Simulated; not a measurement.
# Quasi-harmonic thermodynamics of HgSe (F-43m), part 3 of 4

Aim: the lattice, expansion, heat capacity and bulk modulus of HgSe as it warms.

DFT RPBE, scalar-relativistic, plane waves, PAW.

So far. Step 2 (Probe on a coarse mesh): The start is under 6.8 GPa at this level and looks like a metal on this mesh. Step 5 (Relaxing to small residual forces and stress): The residual pressure is 0.0054 GPa, small enough for phonons. The relaxed cell has a = 6.353 Å (conventional setting).

**6. The quasi-harmonic study**

The study relaxes the crystal at several strains, solves the phonons on some of them and minimises the free energy at each temperature (static energy, vibrations, the electrons in a metal, and PV under a set pressure); the q-mesh sets how far the force constants reach.

input.yaml reads:

```yaml
crystal:
  lattice:
    - [0.0, 3.1766647007, 3.1766647007]
    - [3.1766647007, 0.0, 3.1766647007]
    - [3.1766647007, 3.1766647007, 0.0]
  atoms:
    - { symbol: Hg, position: [0.0, 0.0, 0.0] }
    - { symbol: Se, position: [0.25, 0.25, 0.25] }
kpoints:
  mp_grid: { grid: [12, 12, 12] }
hamiltonian:
  xc: rpbe
scf:
  occupations: { method: methfessel_paxton, width: 0.2 }
output:
  eigenvalues: true
phonons:
  method: dfpt
  qmesh: [2, 2, 2]
  temperatures: { t_max: 800.0, t_step: 50 }
  thermal_expansion: {}
```

On the command line:

```sh
dft run input.yaml --threads 4 --pin off --max-ram 8192MiB --backend cpu --events-out ev --progress --plain --runs-dir out
```

Numbers of over 12 decimals in the logs are rounded to 6 here.

What it wrote:

```text
Warning: phonons: the dynamical matrix that this run interpolates holds no multipole term above the dipole-dipole one, and a site of this crystal is no centre of inversion, so its interpolated transverse optical and acoustic branches and sound speeds can stay off near Gamma, and the density of states and the thermodynamics with them. What a run solves at a wave vector of phonons.qpoints, Gamma apart, where the deck admits one, is free of this, and under fd what a larger phonons.supercell samples
[...]
Crystal: 2 atoms, lattice volume = 64.113 Å³
Basis set: ecut = 487.2 eV, 1471 PW (Γ), exchange–correlation on 72×72×72 points (8 copies of the dense FFT grid, shifted against one another)
Bands: 22, of which v1, the nominal top of the filled ones, is band 18 counted from 1 (17 counted from 0)
Symmetry: 24 space group operations
[...]
k-points: 72 of 1728 (time reversal used)
[...]
SCF iter   1: F=—  HF=-19303.652720 eV  |F-HF|=—  |Δ(HF+E_count)|=         —  Δρ=2.40e-3  dr2=3.96e-3  ethr=1.77e-3  ⟨swp⟩=5.1  Hψ=6635  notcnv=0
[...]
SCF iter   9: F=-19303.653082 eV  HF=-19303.653082 eV  |F-HF|=1.82e-11  |Δ(HF+E_count)|=  3.89e-10  S|Δr|=    0.00e0  Δρ=5.95e-8  dr2=1.91e-12  ethr=1.00e-12  ⟨swp⟩=6.3  Hψ=6920  notcnv=0
SCF 1 converged in 9 iterations: F = -19303.653082 eV  dr2 = 1.91e-12
[...]
relax step   1: F+E_penalty+E_count = -19303.65308185 eV  Δ(F+E_penalty+E_count) = +0.000e0 eV  max|allowed force component| = 1.018e-16 eV/Å  Δτ_max = 0.0000 Å  (9 SCF iters, accepted)
SCF converged after 9 iterations
[...]
Free energy (F): -19303.653082 eV
[...]
Internal energy: -19303.654348 eV  (E = F + TS)
E sigma→0 (E₀):  -19303.653398 eV
Entropy (-TS):   0.001266 eV (0.633 meV/atom)
Fermi energy:    6.994862 eV
[...]
--- Stress (GPa, compression-positive) ---
        0.001127      -0.000000      -0.000000
        0.000000       0.001127       0.000000
       -0.000000       0.000000       0.001127
  P = ⅓ Tr σ = 0.0011 GPa (0.011 kbar)
--- Band table (eV; the first three rows and the last of 72) ---
  k-point 0: bands = [... 14 lower, 1.0098, 5.9866, 6.9519, 6.9519, 6.9519, 12.6539, 12.6539, 12.6539]
  k-point 1: bands = [... 14 lower, 1.0091, 5.5642, 6.8969, 6.8969, 7.2853, 12.4700, 12.7378, 12.7378]
  k-point 2: bands = [... 14 lower, 1.0088, 4.8235, 6.7518, 6.7518, 7.7367, 12.2834, 12.9444, 12.9444]
  k-point 71: bands = [... 14 lower, 1.4348, 2.4095, 4.8999, 5.0497, 10.1914, 12.3352, 13.0464, 14.7520]
── thermal expansion: 3 new cells, 3 in all ──
thermal expansion: relaxation of cell 2
thermal expansion: relaxation of cell 3
── thermal expansion: 2 new cells, 5 in all ──
thermal expansion: relaxation of cell 4
thermal expansion: lower-state search of cell 4
thermal expansion: electrons of cell 4
thermal expansion: phonons of cell 4
WARN: thermal expansion, phonons of cell 4: a fill by count may have filled part of one level: at k-index 0 the highest filled band, 6.947243 eV, and the lowest empty band, 6.947243 eV, stand 4.441e-15 eV apart, within the solve's uncertainty, 3.162e-6 eV. If they are one level, whatever splits it, however little, can move the result. A smearing (`scf.occupations.method` with a `width`) well over the split that the r [...]
thermal expansion, phonons of cell 4: phonons: the run's symmetry doesn't show that the Born effective charges vanish, and it interpolates frequencies without the dipole-dipole term. In a polar insulator or semiconductor they then lack LO-TO splitting, and the branches near Gamma, sound speeds, density of states, thermodynamics and thermal conductivity can be off. Where the input admits it, phonons.dielectric: true o [...]
thermal expansion: relaxation of cell 5
thermal expansion: electrons of cell 1
thermal expansion: electrons of cell 2
thermal expansion: electrons of cell 3
thermal expansion: electrons of cell 5
thermal expansion: phonons of cell 5
── thermal expansion: 5 new cells, 10 in all ──
thermal expansion: relaxation of cell 6
thermal expansion: relaxation of cell 7
thermal expansion: relaxation of cell 8
thermal expansion: relaxation of cell 9
thermal expansion: relaxation of cell 10
thermal expansion: electrons of cell 6
thermal expansion: electrons of cell 7
thermal expansion: electrons of cell 8
thermal expansion: electrons of cell 9
thermal expansion: electrons of cell 10
thermal expansion: phonons of cell 6
thermal expansion: phonons of cell 7
WARN: thermal expansion: phonon_interpolation_lacks_dipole_term in the phonons of 4 cells: 4, 5, 6, 7
WARN: thermal expansion: unresolved_pair_at_count in the phonons of 1 cell: 4
--- Relaxed structure (1 steps of the walk, 1 accepted, 0 SCFs on fresh bases) ---
  F+E_penalty+E_count = -19303.65308185 eV   max|allowed force component| = 1.018e-16 eV/Å
  atoms:
    - { symbol: Hg, position: [0.0, 0.0, 0.0] }
    - { symbol: Se, position: [0.250000, 0.250000, 0.250000] }
--- Thermal expansion: 10 cells in 3 rounds, 0 GPa ---
  no lower state was reached at cell 4; its state was not examined: fill_not_monotonic
  without vibrations: a 4.49271, b 4.49271, c 4.49271 Å, V 64.1224 Å³, B 35.97 GPa
  at 0 K: a 4.49828, b 4.49828, c 4.49828 Å, V 64.3611 Å³, B 35.35 GPa
  zero-point expansion: a +0.124, b +0.124, c +0.124, V +0.372 %
      T/K        a/Å        b/Å        c/Å       V/Å³ | expansion of a, b, c, V (1e-6/K)   | that of V in the mean from 25 °C | C_P, C_V (J/mol K of the cell) | B_T, B_S (GPa)
     0.00    4.49828    4.49828    4.49828    64.3611 |    0.00    0.00    0.00    0.00 |   26.85 |     0.000     0.000 |    35.35    35.35
   100.00    4.49956    4.49956    4.49956    64.4161 |    8.76    8.76    8.76   26.27 |   36.12 |    42.828    42.737 |    33.97    34.04
   200.00    4.50445    4.50445    4.50445    64.6264 |   12.33   12.33   12.33   36.98 |   39.89 |    48.251    47.910 |    32.04    32.27
   298.15    4.51034    4.51034    4.51034    64.8805 |   14.27   14.27   14.27   42.81 |       - |    49.656    49.013 |    30.11    30.50
   350.00    4.51380    4.51380    4.51380    65.0296 |   15.25   15.25   15.25   45.76 |   44.33 |    50.109    49.274 |    29.08    29.57
   450.00    4.52114    4.52114    4.52114    65.3476 |   17.31   17.31   17.31   51.93 |   47.41 |    50.855    49.563 |    27.07    27.78
   550.00    4.52951    4.52951    4.52951    65.7109 |   19.73   19.73   19.73   59.19 |   50.82 |    51.637    49.729 |    25.03    26.00
   650.00    4.53910    4.53910    4.53910    66.1293 |   22.69   22.69   22.69   68.07 |   54.70 |    52.601    49.847 |    22.96    24.23
   750.00    4.55022    4.55022    4.55022    66.6167 |   26.43   26.43   26.43   79.28 |   59.23 |    53.889    49.946 |    20.85    22.50
   800.00    4.55649    4.55649    4.55649    66.8924 |   28.69   28.69   28.69   86.06 |   61.79 |    54.714    49.993 |    19.78    21.65
  the static fit leaves 0.001 meV an atom of the energies and, of the stresses, 0.000 GPa of each cell's largest along a strain (root mean squares over the cells), whose Pulay part it has at -0.011 GPa
  vibrations' free energy: its fit passes through its cells
  the electrons' free energy at temperature is in it; its fit leaves 0.0001 meV an atom at the most
  free energies summed between the sampled wave vectors
  estimated error of the fitted expansion in any direction: up to 1.892e-6/K, at 800 K, with few degrees of freedom (an estimate, not a bound: it was exceeded on models of known expansion)
  by sums over the sampled wave vectors an expansion of the volume parts by up to 17.43e-6/K
  by a static energy of one degree less an expansion of the volume parts by up to 0.13e-6/K
  no band gap in 2 cells: 5, 7, and one in the others
  phonon_interpolation_lacks_dipole_term in the phonons of 4 cells: 4, 5, 6, 7
  unresolved_pair_at_count in the phonons of 1 cell: 4
```

Run time: 16 min. Hardware: 4 threads of Arm Neoverse V1, shared host; peak memory 1.9 GiB.

Numbers from this step:

```
pressure                                         : 0.001127 GPa
volume expansion coefficient at 298 K            : 42.81 1e-6/K
C_P at 298 K                                     : 24.83 J/mol-atom/K
entropy at 298 K                                 : 52.77 J/mol-atom/K
isothermal bulk modulus at 298 K                 : 30.11 GPa
Grüneisen parameter at 298 K                     : 1.027
volume at 298 K                                  : 32.44 Å³/atom
principal linear expansion coefficients at 298 K : 14.27, 14.27, 14.27 1e-6/K
```

Strained cells of the study; zero-point energy where phonons were solved; the pressures are stresses at a fixed cutoff and can carry an offset from the finite basis. Expansion cells, by row:

```
cell  |a| (Å)  |b| (Å)  |c| (Å)  V (Å³/atom)  E - E_lowest (meV/atom)  pressure, compression positive (GPa)  gap (eV)  zero-point energy (meV/atom)
   1    4.492    4.492    4.492        32.06                        0                                 -0.01  8.88e-16                             -
   2    4.528    4.528    4.528        32.83                    2.003                                -0.819  8.88e-16                             -
   3    4.457    4.457    4.457         31.3                    2.117                                 0.905  6.22e-15                             -
   4    4.493    4.493    4.493        32.07                    0.001                                -0.022  1.78e-15                         16.18
   5    4.515    4.515    4.515        32.55                    0.825                                -0.539         -                         15.78
   6    4.535    4.535    4.535        32.98                    2.824                                -0.962  1.78e-15                         15.43
   7    4.557    4.557    4.557        33.45                    6.218                                -1.382         -                         15.05
   8    4.448    4.448    4.448        31.12                    3.261                                 1.139  8.88e-15                             -
   9    4.471    4.471    4.471        31.59                    0.786                                 0.537  8.88e-16                             -
  10    4.589    4.589    4.589        34.16                    13.62                                -1.954  9.77e-15                             -
```

Quasi-harmonic; a, b, c are the run's own cell vectors. Expansion, by row:

```
T (K)  a (Å)  b (Å)  c (Å)  alpha (deg)  beta (deg)  gamma (deg)  cell volume (Å³/cell)  alpha_a (1e-6/K)  alpha_b (1e-6/K)  alpha_c (1e-6/K)  alpha_V (1e-6/K)  C_P (J/mol-atom/K)  C_V (J/mol-atom/K)  S (J/mol-atom/K)  B_T (GPa)  B_S (GPa)  Grueneisen  extrapolation  fit error (1e-6/K)
    0  4.498  4.498  4.498           60          60           60                  64.36                 0                 0                 0                 0                   0                   0                 0      35.35      35.35           -              0                   0
   50  4.498  4.498  4.498           60          60           60                  64.35              2.86              2.86              2.86              8.59               15.15               15.15             14.17      34.86      34.87       0.383              0                0.02
  100    4.5    4.5    4.5           60          60           60                  64.42              8.76              8.76              8.76             26.27               21.41               21.37             27.05      33.97      34.04        0.81              0                0.02
  150  4.502  4.502  4.502           60          60           60                  64.51             11.02             11.02             11.02             33.05               23.33               23.22             36.16      33.01      33.16       0.913              0                0.04
  200  4.504  4.504  4.504           60          60           60                  64.63             12.33             12.33             12.33             36.98               24.13               23.95             42.99      32.04      32.27       0.962              0                0.05
  250  4.507  4.507  4.507           60          60           60                  64.75             13.35             13.35             13.35             40.06               24.55               24.31             48.42      31.06      31.37       0.998              0                0.05
298.1   4.51   4.51   4.51           60          60           60                  64.88             14.27             14.27             14.27             42.81               24.83               24.51             52.77      30.11       30.5       1.027              0                0.04
  300   4.51   4.51   4.51           60          60           60                  64.89              14.3              14.3              14.3             42.91               24.84               24.51             52.93      30.07      30.47       1.029              0                0.04
  350  4.514  4.514  4.514           60          60           60                  65.03             15.25             15.25             15.25             45.76               25.05               24.64             56.77      29.08      29.57       1.058              0                0.02
  400  4.517  4.517  4.517           60          60           60                  65.18             16.25             16.25             16.25             48.74               25.25               24.72             60.13      28.08      28.67       1.087              0                0.05
  450  4.521  4.521  4.521           60          60           60                  65.35             17.31             17.31             17.31             51.93               25.43               24.78             63.11      27.07      27.78       1.116              0                0.09
  500  4.525  4.525  4.525           60          60           60                  65.52             18.46             18.46             18.46             55.39               25.62               24.83              65.8      26.06      26.88       1.147              0                0.13
  550   4.53   4.53   4.53           60          60           60                  65.71             19.73             19.73             19.73             59.19               25.82               24.86             68.25      25.03         26       1.179              0                0.16
  600  4.534  4.534  4.534           60          60           60                  65.91             21.13             21.13             21.13             63.39               26.04                24.9             70.51         24      25.11       1.213              0                0.14
  650  4.539  4.539  4.539           60          60           60                  66.13             22.69             22.69             22.69             68.07                26.3               24.92              72.6      22.96      24.23       1.249              0                0.07
  700  4.544  4.544  4.544           60          60           60                  66.36             24.44             24.44             24.44             73.33                26.6               24.95             74.56      21.91      23.36       1.287              0                0.28
  750   4.55   4.55   4.55           60          60           60                  66.62             26.43             26.43             26.43             79.28               26.95               24.97             76.41      20.85       22.5       1.328              0                0.83
  800  4.556  4.556  4.556           60          60           60                  66.89             28.69             28.69             28.69             86.06               27.36                  25             78.16      19.78      21.65       1.372              0                1.89
```

The expansion coefficient by temperature; values in 1e-6/K:

```
temperature (K)  volume  principal 1
              0       0            0
             50    8.59         2.86
            100    26.3         8.76
            150    33.0         11.0
            200    37.0         12.3
            250    40.1         13.3
            298    42.8         14.3
            300    42.9         14.3
            350    45.8         15.2
            400    48.7         16.2
            450    51.9         17.3
            500    55.4         18.5
            550    59.2         19.7
            600    63.4         21.1
            650    68.1         22.7
            700    73.3         24.4
            750    79.3         26.4
            800    86.1         28.7
```

At 298 K the volume expansion is 42.8 × 10⁻⁶/K and B_T is 30.1 GPa. The q-mesh is coarse, so this is a first estimate. The program raised the cutoff to 487.2 eV by itself: with no cutoff typed, the study takes about 1.16 times the default for its relaxations and scales it with the volume for the phonons.

(Continued in part 4 of 4.)

[Logs are printed without paths, hosts, clocks, repeated set-up lines and the standing remarks that a program may print on its own settings, such as how far it seeks lower states.]

[Hosts, paths, dates, database ids (printed as entryN), source tags and the programs' standing remarks are cut or masked in the printed files.]

[A step with changed settings may run another functional than the one named; its input shows which.]
